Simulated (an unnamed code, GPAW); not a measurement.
# Cost against accuracy in the optics of NiO2 (model structure), part 2 of 2

How far do the settings move the optical read-outs of NiO2 (model structure)? The structure is a model built here, which may or may not match a known phase. The cell is first relaxed with the unnamed code.

GPAW 26.7.0; DFT, PBE, plane-wave PAW (GPAW data sets), scalar-relativistic, RPA, optical limit.

So far. Step 3 (Ground state): There is a gap, 1.38 eV on this mesh (points off the mesh can give less), so no carriers' term is needed. Step 6 (Broadening, 0.3 eV): The static polarisability goes from 4.49 to 4.43 Å.

## 9. Coarser mesh, 16×16×1

The spectrum is a sum over the zone, so the mesh is the first thing to converge.

This step: DFT, PBE, plane-wave PAW (GPAW data sets), scalar-relativistic, bands at fixed density (GPAW 26.7.0).

Contents of nscf.py:

```python
from ase.dft.bandgap import bandgap
from gpaw import GPAW, FermiDirac

calc = GPAW('gs.gpw').fixed_density(kpts={'size': (16, 16, 1), 'gamma': True}, nbands=48, convergence={'bands': 42},
                                    occupations=FermiDirac(0.001), txt='nscf.txt')
print('gap (eV)', bandgap(calc, output=None)[0])
print('direct gap (eV)', bandgap(calc, direct=True, output=None)[0])
print('top band over the Fermi level (eV)', min(calc.get_eigenvalues(kpt=k)[41] for k in range(len(calc.get_ibz_k_points()))) - calc.get_fermi_level())
calc.write('full.gpw', mode='all')
```

Started as:

```bash
> OMP_NUM_THREADS=1 python nscf.py
```

Numbers of over 12 decimals in the logs are rounded to 6 here.

The program printed:

```text
Diagonalizing LCAO Hamiltonian
Converting LCAO to pw mode
convergence criteria:
- Maximum integral of absolute [eigenst]ate change: 4e-08 eV^2 / valence electron
maximum number of iterations: 150

SCF iterations
|iter     |      energy | eigst |  dens |  magmom |
|iter:   1||             | +3.32 |       |  +0.0000|
|iter:   2||             | +2.11 |       |  +0.0000|
|iter:   3||             | +1.33 |       |  +0.0000|
[...]
|iter:  21||             | -7.13 |       |  +0.0000|
|iter:  22||             | -7.38 |       |  +0.0000|
|iter:  23||             | -7.62c|       |  +0.0000|
SCF steps: 23
  __  _  _
 | _ |_)|_||  |
 |__||  | ||/\| - 26.7.0

Versions:
  Python: 3.12.14
  ASE:    3.29.0
  Numpy:  2.5.5
  Scipy:  1.18.1
  Libxc:  7.0.0

Input parameters:
  mode=PW(ecut=400.0),
  convergence={'bands': 42},
  gpts=array([14, 14, 90]),
  kpts=MonkhorstPack(size=(16, 16, 1), gamma=True),
  maxiter=150,
  nbands=48,
  occupations=Occupations(name='fermi-dirac', width=0.001, fixmagmom=False),
  parallel={},
  xc=XC(name='PBE')

--- standard output ---
gap (eV) 1.317003
direct gap (eV) 1.530711
top band over the Fermi level (eV) 22.337986
```

This step gave:

- gap on the k-mesh: 1.317 eV
- direct gap on the mesh: 1.531 eV

Against step 4 (now k-mesh 16×16×1), the direct gap on the mesh goes from 1.51 eV to 1.53 eV.

## 10. Dielectric function on the coarser mesh, 16×16×1

This step: DFT, PBE, plane-wave PAW (GPAW data sets), scalar-relativistic, RPA, optical limit (GPAW 26.7.0).

Contents of df.py:

```python
from gpaw.response.df import DielectricFunction

df = DielectricFunction('full.gpw', frequencies={'type': 'nonlinear', 'domega0': 0.03, 'omega2': 8},
                        ecut=50,
                        eta=0.05,
                        nbands=42,
                        truncation='2D',
                        txt='df.txt')
for direction in ['x']:
    df.get_polarizability(xc='RPA', direction=direction, filename=f'df_{direction}.csv')
```

Started as:

```bash
> OMP_NUM_THREADS=1 python df.py
```

The program printed:

```text
Using integrator: PointIntegrator
NonLinearFrequencyDescriptor(from 0.000 to 97.120 eV, 538 points)
Nonperiodic BCs:  [False False  True]
Using integrator: PointIntegrator
NonLinearFrequencyDescriptor(from 0.000 to 97.120 eV, 538 points)
Nonperiodic BCs:  [False False  True]

Calculating chi0 body with:
    Ground state adapter containing:
    Number of spins: 2
    Number of kpoints: 256
    Number of irreducible kpoints: 30
    Number of completely occupied states: 14
    Number of partially occupied states: 14

    Linear response parametrization:
    q_c: [0.0, 0.0, 0.0]
[...]
Calculating chi0 optical extensions with:
    Ground state adapter containing:
    Number of spins: 2
    Number of kpoints: 256
    Number of irreducible kpoints: 30
    Number of completely occupied states: 14
    Number of partially occupied states: 14

    Linear response parametrization:
    Number of frequency points: 538
    Planewave cutoff: 50.0
    Number of bands: 42
    Number of planewaves: 111
    Broadening (eta): 0.05
Integrating chi0 head and wings.

Symmetries of q_c:
    Direct symmetries (Uq -> q): 6
    Indirect symmetries (TUq -> q): 6
In total 12 allowed symmetries.

30 groups of equivalent kpoints. 88.28125% reduction.

Integral kind: spectral function wings
```

This step gave:

```
static polarisability along x : 4.501 Å
```

The sum runs over mesh points 0.16 Å⁻¹ apart with no interpolation, so peaks are partly noise of the mesh and static values carry its error.

The absorbance of the free sheet has structure finer than the step of the table below, so its rows give means over 0.5 eV, whole bins alone (the curve runs from 0 to 22.2 eV). Peaks (eV: height): base run 2.24: 15.2, 4.07: 11.1, 5.22: 7.38, 6.99: 5.43, 16.75: 9.22; dielectric function on the coarser mesh, 16×16×1 2.24: 15.3, 2.86: 10.9, 3.26: 8.13, 3.68: 6.70, 4.07: 10.8, 5.22: 7.35, 16.64: 9.53.

The runs together. The absorbance of the free sheet by photon energy; means over each step:

| photon energy (eV) | base run (%) | dielectric function on the coarser mesh, 16×16×1 (%) |
| --- | --- | --- |
| 0.5 | 0.0149 | 0.0149 |
| 1.0 | 0.0913 | 0.0917 |
| 1.5 | 1.58 | 1.56 |
| 2.0 | 9.52 | 9.51 |
| 2.5 | 10.9 | 10.9 |
| 3.0 | 8.43 | 8.35 |
| 3.5 | 5.82 | 5.99 |
| 4.0 | 7.76 | 7.59 |
| 4.5 | 5.02 | 5.05 |
| 5.0 | 4.81 | 4.84 |
| 5.5 | 3.77 | 3.78 |
| 6.0 | 3.25 | 3.23 |
| 6.5 | 2.76 | 2.76 |
| 7.0 | 4.01 | 4.03 |
| 7.5 | 1.25 | 1.25 |
| 8.0 | 1.10 | 1.11 |
| 8.5 | 0.857 | 0.854 |
| 9.0 | 1.00 | 0.998 |
| 9.5 | 0.877 | 0.872 |
| 10.0 | 0.986 | 0.993 |
| 10.5 | 2.06 | 2.06 |
| 11.0 | 1.67 | 1.63 |
| 11.5 | 1.56 | 1.57 |
| 12.0 | 1.79 | 1.81 |
| 12.5 | 2.73 | 2.74 |
| 13.0 | 2.89 | 2.76 |
| 13.5 | 2.78 | 2.92 |
| 14.0 | 3.18 | 3.16 |
| 14.5 | 3.94 | 3.91 |
| 15.0 | 4.27 | 4.07 |
| 15.5 | 5.13 | 5.38 |
| 16.0 | 6.16 | 6.09 |
| 16.5 | 7.69 | 7.83 |
| 17.0 | 7.94 | 7.74 |
| 17.5 | 7.31 | 7.44 |
| 18.0 | 6.50 | 6.56 |
| 18.5 | 6.03 | 5.84 |
| 19.0 | 5.88 | 5.94 |
| 19.5 | 5.81 | 5.78 |
| 20.0 | 6.02 | 6.12 |
| 20.5 | 6.07 | 6.11 |
| 21.0 | 6.11 | 5.95 |
| 21.5 | 6.25 | 6.38 |

The static polarisability hardly moves (4.495 to 4.501 Å).

## 11. The ladder

Missteps, static runs and runs along another axis are left out of this table.

The series side by side:

| no. | run | static polarisability along x (Å) |
| --- | --- | --- |
| 1 | dielectric function, RPA | 4.495 |
| 2 | broadening, 0.3 eV | 4.432 |
| 3 | dielectric function on the coarser mesh, 16×16×1 | 4.501 |

## 12. Summary of results

- static polarisability along x: 4.49 Å

**Reading.** The static polarisability moves most in “broadening, 0.3 eV” (-1 %). It changes by under 1 % in “dielectric function on the coarser mesh, 16×16×1”. On the mesh the gap is 1.31 eV and the least direct gap 1.51 eV, so on this mesh the band edges lie at different points. Across the runs of step 11 the static polarisability along x runs from 4.432 Å (broadening, 0.3 eV) to 4.501 Å (dielectric function on the coarser mesh, 16×16×1). Excitons and phonon-assisted transitions are missing; PBE gaps are as a rule too small, which pulls the onset down and the polarisability up. The magnetic state comes from one start and need not be the lowest. The curves end at 22 eV, about where the summed bands run out. GPAW gives the polarisability directly, with the Coulomb interaction cut off across the sheet. The mesh misses the corner K of the hexagonal zone, so gaps read from it can be too wide where band edges lie there. In this version of GPAW the matrix elements of the optical limit are incomplete, which can lower ε − 1 by up to a tenth where first-row anions or d states rule, and shift it by more in d metals. In the base run the sum runs over mesh points 0.10 Å⁻¹ apart with no interpolation, so peaks are partly noise of the mesh and static values carry its error. Besides steps told in other documents, this task had 1 step that the program refused or didn't finish; those not told in a step above aren't shown.

[Machine, clock and banner lines and Python warnings are left out of the logs.]

[Logs are printed without paths, hosts, clocks, repeated set-up lines and the standing remarks that a program may print on its own settings, such as how far it seeks lower states.]

[Hosts, paths, dates, database ids (printed as entryN), source tags and the programs' standing remarks are cut or masked in the printed files.]
